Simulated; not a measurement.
In doubt: one-shot GW on d or f shells is unsure, so the values of those runs are not to be relied on.

Two G0W0 runs on Cu2SO4 (layers cut from the bulk crystal).

The cell holds 7 atoms: 4 O, 2 Cu and 1 S. Cell: a = 5.799 Å, b = 4.504 Å, c = 26.800 Å, α = 90.0°, β = 90.0°, γ = 112.8°. It derives from Cu2SO4. Vacuum lies along c.

```xyz
7
Lattice="5.7994 0.0114 0.0000 -1.7571 4.1469 0.0000 0.0000 0.0000 26.8000" Properties=species:S:1:pos:R:3
O     3.2278    2.2945   12.5017
O    -0.3487    1.3711   12.5017
Cu    1.4396    1.8328   12.6733
S     4.3393    1.8385   13.4000
Cu    0.5610    3.9062   14.1268
O    -1.0146    2.9427   14.2983
O     3.8938    0.7228   14.2983
```

The structure was relaxed with PBE-D3(BJ). The runs that relaxed it are not among those shown. PAW set soft_2, made with PBE.

The first (start PBE, 2×4×1 mesh, 442 empty bands, screening to 45 eV; 4 threads of Arm Neoverse V1, shared host) gave, on its mesh: starting gap 2.10 eV, G0W0 gap 4.96 eV, mean of 1 + 4πα/V (set by the cell height) 1.30, 2.9 min.

The second gave: starting gap 2.10 eV, G0W0 gap 5.35 eV, mean of 1 + 4πα/V (set by the cell height) 1.30, 52 s.

Question: What was changed in the input? Choose among start, files, mesh, bands and cutoff, frequency model or another key.

Changed: empty bands from 442 to 183 and screening cutoff (eV) from 45.0 to 25. The starting gap stayed, which rules out the functional and points to the GW step. Other changes could give like numbers; this is the one that was made.

Limits: not at the basis limit; coarse mesh for a sheet; d shell near the gap, gap tends to lie low.

[Paths, hosts, dates, memory and timing lines, banners, echoed tables and standing remarks are left out of the program output.]

[Logs are printed without paths, hosts, clocks, repeated set-up lines and the standing remarks that a program may print on its own settings, such as how far it seeks lower states.]

[Runs of the session that timed out or met a known fault of the program may be left out.]

[Cells called generated may have been cut or substituted from an entry of the Crystallography Open Database or the Materials Project.]

[Hosts, paths, dates, database ids (printed as entryN), source tags and the programs' standing remarks are cut or masked in the printed files.]
